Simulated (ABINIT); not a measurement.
# TlBr (Pm-3m): a self-consistent loop beyond G0W0, cycle by cycle, part 4 of 4

How far does self-consistency move the gap of TlBr (Pm-3m)?

ABINIT 10.8.3; PBE and many-body steps on it, plane waves. Known limits of the many-body steps: not at the basis limit; no spin-orbit coupling; coarse k mesh.

So far. Step 20 (QSGW, cycle 6): Against the cycle before, the gap moves by −0.059 eV.

## Step 22: Screening, 4×4×4 mesh, 121 bands, screening to 136.1 eV

This step: RPA screening on PBE from quasiparticle energies and orbitals, plane waves, norm-conserving pseudopotentials.

The input, run.abi:

```
acell 3*1.0 Angstrom
rprim 
  3.980000000000 0.000000000000 0.000000000000
  0.000000000000 3.980000000000 0.000000000000
  0.000000000000 0.000000000000 3.980000000000
ntypat 2
znucl 81 35
natom 2
typat 1 2
xred 
  0.000000000000 0.000000000000 0.000000000000
  0.500000000000 0.500000000000 0.500000000000
pp_dirpath "pseudos"
pseudos "Tl.upf, Br.upf"
ecut 34
ngkpt 4 4 4
nshiftk 1
shiftk 0 0 0
kptopt 1
chksymbreak 0
istwfk *1
occopt 1
irdwfk 1
optdriver 3
nband 121
ecuteps 5
inclvkb 2
awtr 1
symchi 1
irdqps 1
gwcalctyp 28
nqptdm 9
qptdm 
  0.2500000000 0.0000000000 0.0000000000
  0.5000000000 0.0000000000 0.0000000000
  0.2500000000 0.2500000000 0.0000000000
  0.5000000000 0.2500000000 0.0000000000
  0.5000000000 0.5000000000 0.0000000000
  0.2500000000 0.2500000000 0.2500000000
  0.5000000000 0.2500000000 0.2500000000
  0.5000000000 0.5000000000 0.2500000000
  0.5000000000 0.5000000000 0.5000000000
indata_prefix "in"
outdata_prefix "out"
tmpdata_prefix "tmp"
```

The input, mrgscr.stdin:

```
2
merged
q0_SCR
out_SCR
1
```

Started as:

```bash
OMP_NUM_THREADS=1 mpirun -n 4 abinit run.abi > log; mrgscr < mrgscr.stdin
```

What it wrote:

```text
.Version 10.8.3 of ABINIT. v10.8.2 released Aug 2026.

 Symmetries : space group Pm -3 m (#221); Bravais cP (primitive cubic)
[... echo of the input left out ...]
== DATASET  1 ==================================================================
-   mpi_nproc: 4, omp_nthreads: 1 (-1 if OMP is not activated)

--- !DatasetInfo
iteration_state: {dtset: 1, }
dimensions: {natom: 2, nkpt: 10, mband: 121, nsppol: 1, nspinor: 1, nspden: 1, mpw: 4068, }
cutoff_energies: {ecut:  34.0, pawecutdg:  -1.0, }
[...]
q-point number  1        q = ( 0.250000, 0.000000, 0.000000) [r.l.u.]
--------------------------------------------------------------------------------
[... chi0 elements left out ...]
  Average fulfillment of the sum rule on Im[epsilon] for q-point    2 :     82.53  [%]

--------------------------------------------------------------------------------
  q-point number  2        q = ( 0.500000, 0.000000, 0.000000) [r.l.u.]
--------------------------------------------------------------------------------
[... chi0 elements left out ...]
  Average fulfillment of the sum rule on Im[epsilon] for q-point    3 :     75.83  [%]

 [... 7 further q-points ...]
```

It took 73 s on 4 MPI ranks of Arm Neoverse V1, shared host; peak memory 0.95 GiB; 4.8 min of CPU time.

This step gave:

```
plasma frequency                    : 28.83 eV
plane waves in the screening matrix : 251
```

This screening reads the quasiparticle levels of the cycle before.

## Step 23: QSGW, cycle 7

This step: QSGW on PBE, plane waves, norm-conserving pseudopotentials.

run.abi, as its differences from that of step 22:

```diff
@@ -23,12 +23,10 @@
 irdwfk 1
-optdriver 3
+optdriver 4
 nband 121
-ecuteps 5
-inclvkb 2
-awtr 1
-symchi 1
-irdqps 1
 gwcalctyp 28
-nqptdm 9
-qptdm 
+ecutsigx 34
+symsigma 0
+nkptgw 10
+kptgw 
+  0.0000000000 0.0000000000 0.0000000000
   0.2500000000 0.0000000000 0.0000000000
@@ -42,2 +40,18 @@
   0.5000000000 0.5000000000 0.5000000000
+bdgw 
+  16 37
+  16 37
+  16 37
+  16 37
+  16 37
+  16 37
+  16 37
+  16 37
+  16 37
+  16 37
+ecuteps 5
+irdscr 1
+ppmodel 1
+irdqps 1
+rhoqpmix 0.3
 indata_prefix "in"
```

Started as:

```bash
OMP_NUM_THREADS=1 mpirun -n 4 abinit run.abi > log
```

What it wrote:

```text
.Version 10.8.3 of ABINIT. v10.8.2 released Aug 2026.

 Symmetries : space group Pm -3 m (#221); Bravais cP (primitive cubic)
[... echo of the input left out ...]
== DATASET  1 ==================================================================
-   mpi_nproc: 4, omp_nthreads: 1 (-1 if OMP is not activated)

--- !DatasetInfo
iteration_state: {dtset: 1, }
dimensions: {natom: 2, nkpt: 10, mband: 121, nsppol: 1, nspinor: 1, nspden: 1, mpw: 4068, }
cutoff_energies: {ecut:  34.0, pawecutdg:  -1.0, }
[...]
.  kptgw no:  3; Maximum DeltaE = (   0.007  -0.000) for band index: 17
[...]
.  kptgw no:  9; Maximum DeltaE = (  -0.011   0.000) for band index: 22
.  kptgw no: 10; Maximum DeltaE = (   0.011  -0.000) for band index: 16

== END DATASET(S) ==============================================================
================================================================================

 -outvars: echo values of variables after computation  --------
           etotal      0.0000000000E+00
            nband         121
             nkpt          10
          spgroup         221
 [... the other variables as echoed above ...]

 Calculation completed.
```

Elapsed: 10 min, on 4 MPI ranks; peak memory 1.8 GiB; 40 min of CPU time.

Numbers from this step:

* quasiparticle gap on the mesh: 3.954 eV
* gap of the density functional on the mesh: 1.862 eV
* k of the valence top: 0.5, 0, 0
* k of the conduction bottom: 0.5, 0, 0
* least direct quasiparticle gap on the computed points: 3.954 eV

Against the cycle before, the gap moves by −0.020 eV.

## Step 24: Screening, 4×4×4 mesh, 121 bands, screening to 136.1 eV

This step: RPA screening on PBE, plane waves, norm-conserving pseudopotentials.

The input, run.abi:

```
acell 3*1.0 Angstrom
rprim 
  3.980000000000 0.000000000000 0.000000000000
  0.000000000000 3.980000000000 0.000000000000
  0.000000000000 0.000000000000 3.980000000000
ntypat 2
znucl 81 35
natom 2
typat 1 2
xred 
  0.000000000000 0.000000000000 0.000000000000
  0.500000000000 0.500000000000 0.500000000000
pp_dirpath "pseudos"
pseudos "Tl.upf, Br.upf"
ecut 34
ngkpt 4 4 4
nshiftk 1
shiftk 0 0 0
kptopt 1
chksymbreak 0
istwfk *1
occopt 1
irdwfk 1
optdriver 3
nband 121
ecuteps 5
inclvkb 2
awtr 1
symchi 1
gwcalctyp 28
mbpt_sciss 2.392 eV
nqptdm 1
qptdm 
  0 0 0
indata_prefix "in"
outdata_prefix "out"
tmpdata_prefix "tmp"
```

What it wrote:

```text
.Version 10.8.3 of ABINIT. v10.8.2 released Aug 2026.

 Symmetries : space group Pm -3 m (#221); Bravais cP (primitive cubic)
[... echo of the input left out ...]
== DATASET  1 ==================================================================
-   mpi_nproc: 4, omp_nthreads: 1 (-1 if OMP is not activated)

--- !DatasetInfo
iteration_state: {dtset: 1, }
dimensions: {natom: 2, nkpt: 10, mband: 121, nsppol: 1, nspinor: 1, nspden: 1, mpw: 4068, }
cutoff_energies: {ecut:  34.0, pawecutdg:  -1.0, }
[...]
[... chi0 elements left out ...]
 For q-point:  0.000010 0.000020 0.000030
  dielectric constant =   4.6458
  dielectric constant without local fields =   5.3025

  Average fulfillment of the sum rule on Im[epsilon] for q-point    1 :     67.63  [%]
[... wings left out ...]
== END DATASET(S) ==============================================================
================================================================================

 -outvars: echo values of variables after computation  --------
           etotal      0.0000000000E+00
            nband         121
             nkpt          10
          spgroup         221
 [... the other variables as echoed above ...]

 Calculation completed.
```

It took 14 s on 4 MPI ranks; peak memory 0.96 GiB; 55 s of CPU time.

This step gave:

* ε∞ with local fields, on this mesh, along the program's q direction: 4.646
* the same without local fields: 5.303
* plasma frequency: 28.83 eV
* plane waves in the screening matrix: 251

This screening uses the functional's bands under a rigid shift, the mean opening of the cycle before.

## Step 25: Screening, 4×4×4 mesh, 121 bands, screening to 136.1 eV

This step: RPA screening on PBE from quasiparticle energies and orbitals, plane waves, norm-conserving pseudopotentials.

run.abi, as its differences from that of step 24:

```diff
@@ -29,7 +29,15 @@
 symchi 1
+irdqps 1
 gwcalctyp 28
-mbpt_sciss 2.392 eV
-nqptdm 1
+nqptdm 9
 qptdm 
-  0 0 0
+  0.2500000000 0.0000000000 0.0000000000
+  0.5000000000 0.0000000000 0.0000000000
+  0.2500000000 0.2500000000 0.0000000000
+  0.5000000000 0.2500000000 0.0000000000
+  0.5000000000 0.5000000000 0.0000000000
+  0.2500000000 0.2500000000 0.2500000000
+  0.5000000000 0.2500000000 0.2500000000
+  0.5000000000 0.5000000000 0.2500000000
+  0.5000000000 0.5000000000 0.5000000000
 indata_prefix "in"
```

mrgscr.stdin is that of step 22.

Started as:

```bash
OMP_NUM_THREADS=1 mpirun -n 4 abinit run.abi > log; mrgscr < mrgscr.stdin
```

What it wrote:

```text
.Version 10.8.3 of ABINIT. v10.8.2 released Aug 2026.

 Symmetries : space group Pm -3 m (#221); Bravais cP (primitive cubic)
[... echo of the input left out ...]
== DATASET  1 ==================================================================
-   mpi_nproc: 4, omp_nthreads: 1 (-1 if OMP is not activated)

--- !DatasetInfo
iteration_state: {dtset: 1, }
dimensions: {natom: 2, nkpt: 10, mband: 121, nsppol: 1, nspinor: 1, nspden: 1, mpw: 4068, }
cutoff_energies: {ecut:  34.0, pawecutdg:  -1.0, }
[...]
q-point number  1        q = ( 0.250000, 0.000000, 0.000000) [r.l.u.]
--------------------------------------------------------------------------------
[... chi0 elements left out ...]
  Average fulfillment of the sum rule on Im[epsilon] for q-point    2 :     82.50  [%]

--------------------------------------------------------------------------------
  q-point number  2        q = ( 0.500000, 0.000000, 0.000000) [r.l.u.]
--------------------------------------------------------------------------------
[... chi0 elements left out ...]
  Average fulfillment of the sum rule on Im[epsilon] for q-point    3 :     75.80  [%]

 [... 7 further q-points ...]
```

The job ended after 62 s (4 MPI ranks; peak memory 0.95 GiB; 4.1 min of CPU time).

This step gave:

* plasma frequency: 28.83 eV
* plane waves in the screening matrix: 251

This screening reads the quasiparticle levels of the cycle before.

## Step 26: QSGW, cycle 8

This step: QSGW on PBE, plane waves, norm-conserving pseudopotentials.

run.abi, as its differences from that of step 25:

```diff
@@ -23,12 +23,10 @@
 irdwfk 1
-optdriver 3
+optdriver 4
 nband 121
-ecuteps 5
-inclvkb 2
-awtr 1
-symchi 1
-irdqps 1
 gwcalctyp 28
-nqptdm 9
-qptdm 
+ecutsigx 34
+symsigma 0
+nkptgw 10
+kptgw 
+  0.0000000000 0.0000000000 0.0000000000
   0.2500000000 0.0000000000 0.0000000000
@@ -42,2 +40,18 @@
   0.5000000000 0.5000000000 0.5000000000
+bdgw 
+  16 37
+  16 37
+  16 37
+  16 37
+  16 37
+  16 37
+  16 37
+  16 37
+  16 37
+  16 37
+ecuteps 5
+irdscr 1
+ppmodel 1
+irdqps 1
+rhoqpmix 0.3
 indata_prefix "in"
```

Started as:

```bash
OMP_NUM_THREADS=1 mpirun -n 4 abinit run.abi > log
```

What it wrote:

```text
.Version 10.8.3 of ABINIT. v10.8.2 released Aug 2026.

 Symmetries : space group Pm -3 m (#221); Bravais cP (primitive cubic)
[... echo of the input left out ...]
== DATASET  1 ==================================================================
-   mpi_nproc: 4, omp_nthreads: 1 (-1 if OMP is not activated)

--- !DatasetInfo
iteration_state: {dtset: 1, }
dimensions: {natom: 2, nkpt: 10, mband: 121, nsppol: 1, nspinor: 1, nspden: 1, mpw: 4068, }
cutoff_energies: {ecut:  34.0, pawecutdg:  -1.0, }
[...]
.  kptgw no:  3; Maximum DeltaE = (  -0.005   0.000) for band index: 17
[...]
.  kptgw no:  9; Maximum DeltaE = (  -0.001  -0.000) for band index: 22
.  kptgw no: 10; Maximum DeltaE = (  -0.004   0.000) for band index: 19

== END DATASET(S) ==============================================================
================================================================================

 -outvars: echo values of variables after computation  --------
           etotal      0.0000000000E+00
            nband         121
             nkpt          10
          spgroup         221
 [... the other variables as echoed above ...]

 Calculation completed.
```

It took 9.2 min on 4 MPI ranks; peak memory 1.8 GiB; 37 min of CPU time.

Numbers from this step:

```
quasiparticle gap on the mesh                         : 3.953 eV
gap of the density functional on the mesh             : 1.862 eV
k of the valence top                                  : 0.5, 0, 0
k of the conduction bottom                            : 0.5, 0, 0
least direct quasiparticle gap on the computed points : 3.953 eV
```

Against the cycle before, the gap moves by −0.001 eV.

## Step 27: The runs together

Times are wall times on 4 MPI ranks of Arm Neoverse V1, shared host, good to a factor of about two. A run's time includes the screening step that it read.

| run | mesh | bands | screening cutoff (eV) | DFT gap (eV) | gap on the mesh (eV) | direct (eV) | ε∞ used | time |
| --- | --- | --- | --- | --- | --- | --- | --- | --- |
| G0W0 | 4×4×4 | 121 | 136.1 | 1.862 | 3.408 | 3.408 | 6.52 | 86 s |
| QSGW, cycle 1 | 4×4×4 | 121 | 136.1 | 1.862 | 3.749 | 3.749 | 6.52 | 9.9 min |
| QSGW, cycle 2 | 4×4×4 | 121 | 136.1 | 1.862 | 4.224 | 4.224 | 4.72 | 10 min |
| QSGW, cycle 3 | 4×4×4 | 121 | 136.1 | 1.862 | 4.254 | 4.254 | 4.50 | 12 min |
| QSGW, cycle 4 | 4×4×4 | 121 | 136.1 | 1.862 | 4.138 | 4.138 | 4.50 | 11 min |
| QSGW, cycle 5 | 4×4×4 | 121 | 136.1 | 1.862 | 4.033 | 4.033 | 4.56 | 10 min |
| QSGW, cycle 6 | 4×4×4 | 121 | 136.1 | 1.862 | 3.974 | 3.974 | 4.61 | 11 min |
| QSGW, cycle 7 | 4×4×4 | 121 | 136.1 | 1.862 | 3.954 | 3.954 | 4.64 | 12 min |
| QSGW, cycle 8 | 4×4×4 | 121 | 136.1 | 1.862 | 3.953 | 3.953 | 4.65 | 10 min |

## Step 28: Summary of results

```
G0W0          : 3.408 eV
QSGW, cycle 1 : 3.749 eV
QSGW, cycle 2 : 4.224 eV
QSGW, cycle 3 : 4.254 eV
QSGW, cycle 4 : 4.138 eV
QSGW, cycle 5 : 4.033 eV
QSGW, cycle 6 : 3.974 eV
QSGW, cycle 7 : 3.954 eV
QSGW, cycle 8 : 3.953 eV
known limits  : not at the basis limit; no spin-orbit coupling; coarse k mesh
```

What this shows: Only the bands that the input lists are updated; the others, empty or deep, keep the functional's energies or take a rigid shift. QSGW ends at 3.95 eV, +0.54 eV from G0W0, after 8 cycles that took 86 min beside the first screening; the last moved the gap by 0.001 eV. Bands and cutoff are finite, so the gap is not at the basis limit. The miss can reach some tenths of an eV and take either sign; the mesh is an error of its own. The 4×4×4 mesh is coarse for this cell, which bears on the long-range parts of exchange and screening. Where an edge is built on 6p states of lead, bismuth or thallium, scalar-relativistic gaps usually stand too wide, by a few tenths to over one eV. In the updated screening the q = 0 part is built from Kohn-Sham bands under a rigid shift, the other q from the quasiparticle levels. The many-body steps are scalar-relativistic: spin-orbit coupling is not in them.

[Paths, hosts, dates, memory and timing lines, banners, echoed tables and standing remarks are left out of the program output.]

[Logs are printed without paths, hosts, clocks, repeated set-up lines and the standing remarks that a program may print on its own settings, such as how far it seeks lower states.]

[Runs of the session that timed out or met a known fault of the program may be left out.]

[Hosts, paths, dates, database ids (printed as entryN), source tags and the programs' standing remarks are cut or masked in the printed files.]

[G0W0 gaps are taken among the corrected bands and points alone; a level outside them can change the order at an edge.]

[Where the unnamed code stands beside ABINIT at settings called matched, ABINIT's density can come from a denser mesh and the files from another edition; pairs whose starting gaps differed by over 0.03 eV were left out, so agreement reads better than it is.]
